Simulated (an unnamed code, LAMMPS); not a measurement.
**Electronic structure of glassy 68SiO2-14MgO-11ZnO-7BaO (mol %) (75 atoms)**

Wanted: forces, charges and levels of glassy 68SiO2-14MgO-11ZnO-7BaO (mol %) (75 atoms).

Method: Kohn-Sham DFT, LDA, PAW (set soft_2), plane waves, in the unnamed code.

**1. Starting point**

The cell holds 75 atoms: 19 Si, 4 Mg, 3 Zn, 2 Ba and 47 O. Cell: a = 9.925 Å, b = 9.925 Å, c = 9.925 Å, α = 90.0°, β = 90.0°, γ = 90.0°. 75 atoms (19 Si, 4 Mg, 3 Zn, 2 Ba, 47 O) placed at random at 3.15 g/cm³, melted at 4000 K for 10 ps at fixed volume with the Morse and Coulomb pair potential with partial charges (Pedone, Malavasi, Menziani, Cormack and Segre, J. Phys. Chem. B 110, 11780 (2006)). Quenched from 4000 K to 300 K at 25 K/ps and fixed volume, held 5 ps, then minimised at fixed cell.

What the set-up can't give: The quench rate of 25 K/ps is many orders above laboratory rates, so the cell is likely richer in defects and strain than a real sample. The network of bonds at the start is that of the classical potential that made the cell, and needn't be the one that DFT or experiment would give. Only the Γ point is sampled, in a cell whose shortest periodic width is 10 Å. The levels lack spin–orbit coupling, which is large for the heavy elements here.

**2. The classical run that made the cell**

A classical potential makes the cell, at a small fraction of what the same run would cost in DFT.

This step: classical MD, Morse and Coulomb pair potential with partial charges (Pedone, Malavasi, Menziani, Cormack and Segre, J. Phys. Chem. B 110, 11780 (2006)) (LAMMPS 22 Jul 2025 - Update 4).

The input, in.lmp:

```
# melt-quench of Si19Mg4Zn3Ba2O47
units metal
atom_style charge
boundary p p p
region box block 0 9.9253 0 9.9253 0 9.9253
create_box 5 box
mass 1 28.0850   # Si
mass 2 24.3050   # Mg
mass 3 65.3800   # Zn
mass 4 137.3270   # Ba
mass 5 15.9990   # O
create_atoms 1 random 19 432044 NULL overlap 1.5 maxtry 2000
create_atoms 2 random 4 432051 NULL overlap 1.5 maxtry 2000
create_atoms 3 random 3 432058 NULL overlap 1.5 maxtry 2000
create_atoms 4 random 2 432065 NULL overlap 1.5 maxtry 2000
create_atoms 5 random 47 432072 NULL overlap 1.5 maxtry 2000
pair_style hybrid/overlay pedone 5.5 coul/long 8.0
pair_coeff * * coul/long
pair_coeff 1 5 pedone 0.340554 2.006700 2.100000 1   # Si-O
pair_coeff 2 5 pedone 0.038908 2.281000 2.586153 5   # Mg-O
pair_coeff 3 5 pedone 0.001221 3.150679 2.851850 1   # Zn-O
pair_coeff 4 5 pedone 0.065011 1.547596 3.393410 5   # Ba-O
pair_coeff 5 5 pedone 0.042395 1.379316 3.618701 22   # O-O
set type 1 charge 2.4
set type 2 charge 1.2
set type 3 charge 1.2
set type 4 charge 1.2
set type 5 charge -1.2
kspace_style pppm 1.0e-4
neigh_modify delay 0 every 1 check yes
thermo_style custom step time temp pe press density
thermo_modify norm yes
timestep 0.002
thermo 100
# [... 18 lines left out ...]
thermo 1250
fix md all nvt temp 300 300 0.2
run 2500 post no
unfix md
thermo 100
min_style cg
minimize 0 1e-3 2000 20000
write_dump all custom glass.dump id type xs ys zs modify sort id
```

Run with:

```
> lmp -in in.lmp -log none -nocite
```

What it wrote:

```text
LAMMPS (22 Jul 2025 - Update 4)
Created orthogonal box = (0 0 0) to (9.9253 9.9253 9.9253)
Created 19 atoms
Created 4 atoms
Created 3 atoms
Created 2 atoms
Created 47 atoms
PPPM initialization ...
  G vector (1/distance) = 0.39088648
  grid = 12 12 12
  estimated relative force accuracy = 3.9713653e-05
   Step          Time           Temp          PotEng         Press         Density
         0   0              0             -1.7238147      739014.5       3.1479653
        95   0.19           0             -15.254515      29250.26       3.1479653
Minimization stats:
  Stopping criterion = energy tolerance
  Energy initial, next-to-last, final =
     -1.72381465931422  -15.2532069625531   -15.254515228324
  Force two-norm initial, final = 279.84115 1.912663
  Iterations, force evaluations = 95 125
   Step          Time           Temp          PotEng         Press         Density
         0   0              4000          -15.254515      71047.203      3.1479653
       500   1              1997.5762     -15.013811      33536.206      3.1479653
      1000   2              2223.1742     -15.052886      16278.481      3.1479653
[... 3 lines left out ...]
      2499   4.998          3872.5746     -14.709404      39668.147      3.1479653
      3332   6.664          3802.2291     -14.730448      52426.708      3.1479653
      4165   8.33           3541.6997     -14.73917       33084.218      3.1479653
      4998   9.996          3612.1531     -14.677154      82690.082      3.1479653
      5831   11.662         3689.9069     -14.647186      38559.678      3.1479653
[... 1 line left out ...]
   Step          Time           Temp          PotEng         Press         Density
[... 12 lines left out ...]
   Step          Time           Temp          PotEng         Press         Density
[... 1 line left out ...]
     81250   162.5          290.68822     -15.350152     -5554.6839      3.1479653
     82500   165            324.25936     -15.349311     -13242.586      3.1479653
   Step          Time           Temp          PotEng         Press         Density
     82500   165            324.25936     -15.349311     -13242.586      3.1479653
     82522   165.044        324.25936     -15.386535     -9351.9642      3.1479653
Minimization stats:
  Stopping criterion = linesearch alpha is zero
  Energy initial, next-to-last, final =
     -15.3493107860292  -15.3865346471798  -15.3865346471798
  Force two-norm initial, final = 11.52601 0.24504959
  Iterations, force evaluations = 22 75
```

**3. Plane-wave single point**

One self-consistent run at the given positions yields energy and forces.

The input, input.yaml:

```yaml
crystal:
  lattice:
    - [9.9253, 0.0, 0.0]
    - [0.0, 9.9253, 0.0]
    - [0.0, 0.0, 9.9253]
  atoms:
    - { symbol: Si, position: [0.82807, 0.63763, 0.24204] }
    - { symbol: Si, position: [0.02529, 0.97637, 0.36351] }
    - { symbol: Si, position: [0.30379, 0.94648, 0.02258] }
    - { symbol: Si, position: [0.33464, 0.60195, 0.66813] }
    - { symbol: Si, position: [0.56746, 0.43565, 0.53569] }
    - { symbol: Si, position: [0.03319, 0.77342, 0.02608] }
    - { symbol: Si, position: [0.61995, 0.17525, 0.70877] }
    - { symbol: Si, position: [0.45119, 0.93424, 0.44166] }
    - { symbol: Si, position: [0.84388, 0.82534, 0.79335] }
    - { symbol: Si, position: [0.29164, 0.03336, 0.70764] }
    - { symbol: Si, position: [0.70375, 0.34819, 0.2638] }
    - { symbol: Si, position: [0.2196, 0.7247, 0.40939] }
    - { symbol: Si, position: [0.8395, 0.6113, 0.56586] }
    - { symbol: Si, position: [0.29066, 0.31911, 0.82694] }
    - { symbol: Si, position: [0.98039, 0.05836, 0.65114] }
    - { symbol: Si, position: [0.27979, 0.13726, 0.26869] }
    - { symbol: Si, position: [0.19817, 0.5457, 0.14301] }
    - { symbol: Si, position: [0.02629, 0.32266, 0.01908] }
    - { symbol: Si, position: [0.874, 0.04045, 0.09957] }
    - { symbol: Mg, position: [0.41992, 0.34332, 0.12384] }
    - { symbol: Mg, position: [0.87012, 0.35676, 0.7476] }
    - { symbol: Mg, position: [0.05836, 0.55756, 0.81961] }
    - { symbol: Mg, position: [0.60995, 0.18095, 0.9786] }
    - { symbol: Zn, position: [0.60795, 0.88577, 0.1725] }
    - { symbol: Zn, position: [0.75423, 0.05542, 0.41736] }
    - { symbol: Zn, position: [0.51742, 0.86987, 0.84507] }
    - { symbol: Ba, position: [0.58496, 0.57306, 0.97064] }
    - { symbol: Ba, position: [0.06071, 0.35931, 0.42844] }
    - { symbol: O, position: [0.13872, 0.6227, 0.01033] }
    - { symbol: O, position: [0.69654, 0.1007, 0.59641] }
    - { symbol: O, position: [0.7158, 0.04109, 0.08642] }
    - { symbol: O, position: [0.89804, 0.97174, 0.75551] }
    - { symbol: O, position: [0.71176, 0.25917, 0.81536] }
    - { symbol: O, position: [0.13981, 0.0063, 0.65632] }
    - { symbol: O, position: [0.39657, 0.96939, 0.59664] }
    - { symbol: O, position: [0.42052, 0.31872, 0.91835] }
    - { symbol: O, position: [0.29725, 0.08491, 0.11362] }
    - { symbol: O, position: [0.70542, 0.51574, 0.58696] }
    - { symbol: O, position: [0.9669, 0.73604, 0.86678] }
    - { symbol: O, position: [0.26584, 0.47248, 0.75603] }
    - { symbol: O, position: [0.86232, 0.63474, 0.40596] }
    - { symbol: O, position: [0.60214, 0.40501, 0.382] }
    - { symbol: O, position: [0.30803, 0.28882, 0.28044] }
    - { symbol: O, position: [0.83046, 0.7468, 0.64625] }
    - { symbol: O, position: [0.29382, 0.97412, 0.86132] }
    - { symbol: O, position: [0.13199, 0.09495, 0.32412] }
    - { symbol: O, position: [0.40684, 0.70366, 0.76457] }
    - { symbol: O, position: [0.17601, 0.8593, 0.06875] }
    - { symbol: O, position: [0.54538, 0.07158, 0.80848] }
    - { symbol: O, position: [0.44794, 0.88094, 0.04696] }
    - { symbol: O, position: [0.79927, 0.47548, 0.21885] }
    - { symbol: O, position: [0.19075, 0.61266, 0.2948] }
    - { symbol: O, position: [0.59886, 0.93047, 0.38278] }
    - { symbol: O, position: [0.79103, 0.23594, 0.33174] }
    - { symbol: O, position: [0.94603, 0.0163, 0.4965] }
    - { symbol: O, position: [0.61348, 0.30762, 0.13903] }
    - { symbol: O, position: [0.36444, 0.79919, 0.40011] }
    - { symbol: O, position: [0.94112, 0.41914, 0.92376] }
    - { symbol: O, position: [0.34932, 0.52234, 0.11106] }
    - { symbol: O, position: [0.95337, 0.51951, 0.63796] }
    - { symbol: O, position: [0.9499, 0.18567, 0.06498] }
    - { symbol: O, position: [0.70356, 0.80365, 0.8618] }
    - { symbol: O, position: [0.09479, 0.41019, 0.14185] }
    - { symbol: O, position: [0.22184, 0.66198, 0.56307] }
    - { symbol: O, position: [0.15994, 0.29471, 0.92332] }
    - { symbol: O, position: [0.10894, 0.84217, 0.3863] }
    - { symbol: O, position: [0.91024, 0.98568, 0.25285] }
    - { symbol: O, position: [0.44317, 0.53019, 0.57047] }
    - { symbol: O, position: [0.94776, 0.69824, 0.15105] }
    - { symbol: O, position: [0.29598, 0.19763, 0.72025] }
    - { symbol: O, position: [0.94147, 0.92155, 0.01773] }
    - { symbol: O, position: [0.97875, 0.21509, 0.66418] }
    - { symbol: O, position: [0.54899, 0.30163, 0.62434] }
    - { symbol: O, position: [0.38181, 0.05316, 0.35577] }
    - { symbol: O, position: [0.69723, 0.71311, 0.19821] }
kpoints:
  mp_grid: { grid: [1, 1, 1] }
hamiltonian:
  xc: lda
scf:
  occupations: { method: fermi_dirac, width: 0.025 }
output:
  forces: true
  stress: true
  populations: true
  dos:
    method: { smearing: { sigma: 0.08 } }
    de: 0.1
    projected: { site_lists: { Ba: [Ba], Mg: [Mg], O: [O], Si: [Si], Zn: [Zn] } }
  eigenvalues: true
  write_density: true
  write_potential: true
  volumetric_format: npy
```

Run with:

```
> dft run input.yaml --threads 8 --pin off --max-ram 15872MiB --backend cpu --events-out ev --progress --plain --runs-dir out
```

What it wrote:

```text
Engine: dft, aarch64-unknown-linux-gnu
Pseudopotentials: kind: paw
Pseudopotential: Si, paw, valence charge 4, recommended cutoff 420 eV (normal), Si.paw
Pseudopotential: Mg, paw, valence charge 10, recommended cutoff 420 eV (normal), Mg.paw
Pseudopotential: Zn, paw, valence charge 12, recommended cutoff 420 eV (normal), Zn.paw
Pseudopotential: Ba, paw, valence charge 10, recommended cutoff 420 eV (normal), Ba.paw
Pseudopotential: O, paw, valence charge 6, recommended cutoff 420 eV (normal), O.paw
[... 3 lines on functional and potentials left out ...]
Crystal: 75 atoms, lattice volume = 977.757 Å³
Basis set: ecut = 420 eV, 19213 PW (Γ)
Bands: 302, of which v1, the nominal top of the filled ones, is band 227 counted from 1 (226 counted from 0)
Symmetry: 1 space group operations
Space group: P1 (ITA 1), of the structure as read, at distance tolerance 9.9e-5 Å
k-points: 1
[... 16 lines on functional and potentials left out ...]
Initial density: superposition of atomic densities (neutral atoms: chi_scale 0, normalization atom), corrected by the library's trained network
Initial wavefunctions: pseudopotential atomic-orbital guess
Functional: x = slater, c = lda
SCF iter   1: F=—  HF=-66646.719521 eV  |F-HF|=—  |Δ(HF+E_count)|=         —  Δρ=1.41e-2  dr2=1.75e0  ethr=1.77e-3  ⟨swp⟩=6.0  Hψ=1395  notcnv=0  defer=55
preconditioner: auto → Resta (q_TF=auto, 2.401 Å⁻¹)  ε∞=3.7  [insulator: Δε(μ)=2.804 eV  Ē_g=14.826 eV  σ=0.025 eV  W_gap=1.00  n_scr=250 (ndim 8)  ℏωp=24.3 eV  f_vac=0.112  D(μ)=0.00/eV (n_scr^D=0)  ε∞_Penn≈3.7]
SCF iter   2: F=—  HF=-66646.218172 eV  |F-HF|=—  |Δ(HF+E_count)|=   5.01e-1  Δρ=3.77e-3  dr2=6.14e-2  ethr=3.86e-4  ⟨swp⟩=2.0  Hψ=508  notcnv=0  defer=71
SCF iter   3: F=—  HF=-66646.200726 eV  |F-HF|=—  |Δ(HF+E_count)|=   1.74e-2  Δρ=1.73e-3  dr2=2.08e-2  ethr=1.35e-5  ⟨swp⟩=2.0  Hψ=452  notcnv=0  defer=71
SCF iter   4: F=—  HF=-66646.194967 eV  |F-HF|=—  |Δ(HF+E_count)|=   5.76e-3  Δρ=6.45e-4  dr2=3.50e-3  ethr=4.57e-6  ⟨swp⟩=2.0  Hψ=399  notcnv=0  defer=71
SCF iter   5: F=—  HF=-66646.194179 eV  |F-HF|=—  |Δ(HF+E_count)|=   7.88e-4  Δρ=1.51e-4  dr2=2.79e-4  ethr=7.71e-7  ⟨swp⟩=2.0  Hψ=407  notcnv=0  defer=71
SCF iter   6: F=—  HF=-66646.194236 eV  |F-HF|=—  |Δ(HF+E_count)|=   5.70e-5  Δρ=8.79e-5  dr2=6.49e-5  ethr=6.14e-8  ⟨swp⟩=2.0  Hψ=402  notcnv=0  defer=71
SCF iter   7: F=—  HF=-66646.195427 eV  |F-HF|=—  |Δ(HF+E_count)|=   1.19e-3  Δρ=2.99e-5  dr2=8.80e-6  ethr=1.43e-8  ⟨swp⟩=2.0  Hψ=405  notcnv=0  defer=71
SCF iter   8: F=—  HF=-66646.195426 eV  |F-HF|=—  |Δ(HF+E_count)|=   9.52e-7  Δρ=1.00e-5  dr2=1.07e-6  ethr=1.94e-9  ⟨swp⟩=2.0  Hψ=407  notcnv=0  defer=71
SCF iter   9: F=—  HF=-66646.195426 eV  |F-HF|=—  |Δ(HF+E_count)|=   1.87e-7  Δρ=5.90e-6  dr2=3.06e-7  ethr=2.36e-10  ⟨swp⟩=2.0  Hψ=440  notcnv=0  defer=71
SCF iter  10: F=-66646.195426 eV  HF=-66646.195426 eV  |F-HF|=1.88e-9  |Δ(HF+E_count)|=   2.12e-8  Δρ=1.38e-6  dr2=2.44e-8  ethr=2.20e-11  ⟨swp⟩=22.0  Hψ=2986  notcnv=0
SCF 1 converged in 10 iterations: F = -66646.195426 eV  dr2 = 2.44e-8
  greatest PAW one-centre occupation: 1.000 electrons in one spin orbital (limit 2), on the Mg atom at site 19 (counted from 0), in its partial waves of l = 1
SCF converged after 10 iterations
Free energy (F): -66646.195426 eV
Harris-Foulkes:  -66646.195426 eV  (|F-HF|=1.88e-9)
Internal energy: -66646.195426 eV  (E = F + TS)
E sigma→0 (E₀):  -66646.195426 eV
Fermi energy:    6.115844 eV
--- Per-component energies (eV) ---
  E_band       = -2768.084414
  E_kinetic    = 10212.611092
  E_local      = -37314.915693  (includes V_loc(G=0)·N_el)
  E_nonlocal   = 5205.427156
  E_hartree    = 14134.868556
  E_xc         = -5323.305009
  E_vxc        = -5886.922428  (∫ρ·V_xc dr)
  E_paw        = -32686.089354  (= ΣΔE_a)
  E_vpaw       = -3254.147625  (= ΣTr[D̂ρ^β])
  E_aug_tail   = 0.121221  (compensation charges beyond the density's cutoff)
  E_ewald      = -20886.909360
  E_core_change = 11.995966  (= ΣΔE_core)
  E_smearing   = -0.000000  (= −TS)
  E_closure    = 0.000000  (closes the sum)
  Σ components = -66646.195426   (vs F -66646.195426, Δ=0.00e0)
--- Forces (eV/Å), atoms counted from 1 ---
  atom   1  Si     0.12905380    -0.63589945     0.52969859
  atom   2  Si     2.09347061     0.36751224    -0.69014424
  atom   3  Si    -1.32774094     0.73316709     0.41086048
  atom   4  Si     1.13818032    -0.72778803    -0.44408436
  atom   5  Si     1.50298451    -0.76150068     0.73719761
  atom   6  Si     0.09031865     0.30744898     0.31765841
  atom   7  Si     0.41803174     1.00756942    -0.67918837
  atom   8  Si    -2.59664273     0.62659530     0.20713578
  atom   9  Si     0.71544865    -0.78099024    -1.00747985
  atom  10  Si    -0.47180540     0.80407374    -0.15926953
  atom  11  Si     0.10593223     0.88140215     1.81809543
  atom  12  Si     0.99231319     1.21982772     0.27636892
  atom  13  Si    -1.02293644    -1.02400634    -0.22097888
  atom  14  Si    -0.53242492    -0.29228471     0.58930138
[...]
atom  74  O      0.72247788    -0.30652614     0.45580754
  atom  75  O     -2.06649113     1.09557453    -0.87875353
  max |Σ_I F_I| component: 4.48e-5 eV/Å
--- Stress (GPa, compression-positive) ---
       -2.301595      -2.542143       0.119491
       -2.542143      -4.020097       1.354846
        0.119491       1.354846      -5.212712
  P = ⅓ Tr σ = -3.8448 GPa (-38.448 kbar)
--- Band table (eV) ---
  k-point 0: bands = ["-69.2708", "-68.4695", "-68.0907", "-68.0862", [... 286 levels ...], "13.3697", "13.4021", "13.4121", "13.4568", "13.5010", "13.5805", "13.5987", "13.6187", "13.6305", "13.6792", "13.7110", "13.7485"]
--- Löwdin populations: 75 sites ---
  site symbol       q [e]
     0     Si      2.3367
     1     Si      2.2764
     2     Si      2.3211
[...]
74      O      6.9852
  spilling = 0.012384 (of n_electrons = 454.000000)
```

It took 6.5 s on 8 threads of Arm Neoverse V2, shared host; peak memory 1.2 GiB.

Read from the output:

* free energy: -66646.1954 eV
* free energy per atom: -888.6159 eV/atom
* SCF cycles: 10
* pressure: -3.845 GPa
* r.m.s. force component: 0.8452 eV/Å
* longest force: 2.769 eV/Å
* Fermi energy: 6.116 eV
* gap (highest filled to lowest empty level): 2.854 eV
* spilling of the projection: 0.01238

Neighbours are counted within 2.16 Å (O-Si), 2.62 Å (O-Mg), 2.33 Å (O-Zn), 3.29 Å (O-Ba).

Length of the force by element and coordination:

```csv
element,coordination,atoms,mean length of the force (eV/Å),spread,least,most
Ba,all,2,0.464,0.0647,0.399,0.528
Ba,6,1,0.399,0,0.399,0.399
Ba,7,1,0.528,0,0.528,0.528
Mg,all,4,1.000,0.196,0.694,1.23
Mg,4,2,1.15,0.0802,1.07,1.23
Mg,5,2,0.847,0.153,0.694,1.000
O,all,47,1.32,0.632,0.231,2.77
O,2,24,0.901,0.475,0.231,2.77
O,3,20,1.70,0.429,0.836,2.50
O,4,3,2.14,0.422,1.55,2.50
Si,all,19,1.55,0.535,0.451,2.68
Si,4,18,1.62,0.481,0.838,2.68
Si,5,1,0.451,0,0.451,0.451
Zn,all,3,1.05,0.526,0.497,1.76
```

Löwdin charges by element and coordination (they lack the spilled electrons, 0.075 e an atom on average):

```csv
element,coordination,atoms,mean charge (e),spread,least,most
Ba,all,2,1.82,0.0149,1.81,1.84
Ba,6,1,1.81,0,1.81,1.81
Ba,7,1,1.84,0,1.84,1.84
Mg,all,4,1.61,0.006,1.60,1.62
Mg,4,2,1.61,0.0022,1.60,1.61
Mg,5,2,1.61,0.007,1.60,1.62
O,all,47,-0.866,0.104,-1.08,-0.753
O,2,24,-0.790,0.041,-0.972,-0.753
O,3,20,-0.931,0.0873,-1.08,-0.776
O,4,3,-1.05,0.0198,-1.06,-1.02
Si,all,19,1.67,0.0349,1.60,1.74
Si,4,18,1.68,0.0348,1.60,1.74
Si,5,1,1.64,0,1.64,1.64
Zn,all,3,1.48,0.0127,1.48,1.50
```

States in the cell by windows of 1 eV, zero at the Fermi level; the larger projections on atomic orbitals stand beside the total:

```csv
from (eV),to (eV),total,O p,Si p,Zn d
-10,-9,13.3,9.5,1.7,0.1
-9,-8,25.6,18.9,4.7,0.6
-8,-7,28.1,14.9,2.0,9.5
-7,-6,39.5,22.3,2.4,12.2
-6,-5,48.1,38.8,2.5,3.6
-5,-4,55.0,48.9,1.7,2.0
-4,-3,47.9,44.3,1.0,1.1
-3,-2,32.4,30.7,0.4,0.6
-2,-1,4.0,3.8,0.1,0.1
-1,1,0.0,0.0,0.0,0.0
1,2,2.0,0.1,0.1,0.0
2,3,3.9,0.5,0.4,0.0
3,4,18.4,1.2,2.1,0.0
4,5,18.2,1.4,3.4,0.0
```

The curve was stored every 0.100 eV, coarse against its broadening of 0.08 eV, so these counts are rough.

Between -26 and -10 eV lie 124 more states.

The stored curve holds about 418 of the 454 electrons; the rest, give or take the few that broadening carries across the Fermi level, lie in deeper levels below its range.

The levels nearest the highest filled one (over half full), pooled over k-points and spins:

```csv
level less the highest filled one (eV),occupation
-1.05,2
-1.04,2
-0.912,2
-0.888,2
-0.325,2
0,2
2.85,0
4.14,0
4.29,0
4.54,0
4.82,0
4.84,0
```

Electrostatic potential energy in the bc plane at fractional x = 0.602, with atoms of Si and Mg and Zn and Ba and O within 0.2 Å of it. With pseudopotentials it is smooth inside the atoms' cores, unlike the true potential.

Values in eV, 13 rows by 16 columns, each cell a mean:
```
  9   0 -31 -33  -3   7   6  -7 -33 -38 -25   1   7   7   7   9
  8   3   2   1   7  10   8   3 -10 -16  -5   6   6  -1  -2   7
  2 -13  -8  -6   6  11  10   8   6   6   7   9   8   1   0   8
  9  -5 -38 -37  -3   9  10   9   9  10  10  11  10   9   9  10
 11   3 -18 -17 -12  -7   3   2   7  10  11  11  11  11  11  11
 11  10   9   9   3  -3 -27 -34  -4   9  11  11  11  11  10  11
 10  11  11  11  10   3 -22 -27  -2   9  11  11  11  11   9   8
  6  10  10  11  11  -1 -33 -14   8  10  11  11  11   9 -22 -26
  8  10  10  10   8  -1 -24  -5  11  11  11  11  11   9 -14 -17
  9  10  10  10   6   1   3   8  10  11  11  11   9  -2  -9   2
  7  10  10   9 -15 -21   4   8   8   9  10   9   3 -26 -37 -16
  8   8   6   4 -20 -24   5   6   2   0   4   8   6 -10 -19  -3
  9   2 -22 -24   0   7   7  -2 -25 -31 -17   3   8   8   7   9
```
Columns run along b (9.9 Å; values clipped at the 3rd and 97th percentile), rows up along c (9.9 Å). Atoms in or near the plane, at fractional coordinates: Si at (0.18, 0.71), Mg at (0.18, 0.98), Zn at (0.89, 0.17), Ba at (0.57, 0.97), O at (0.41, 0.38), O at (0.93, 0.38), O at (0.31, 0.14).

(Continued in part 2 of 2.)

[Logs are printed without paths, hosts, clocks, repeated set-up lines and the standing remarks that a program may print on its own settings, such as how far it seeks lower states.]

[Hosts, paths, dates, database ids (printed as entryN), source tags and the programs' standing remarks are cut or masked in the printed files.]
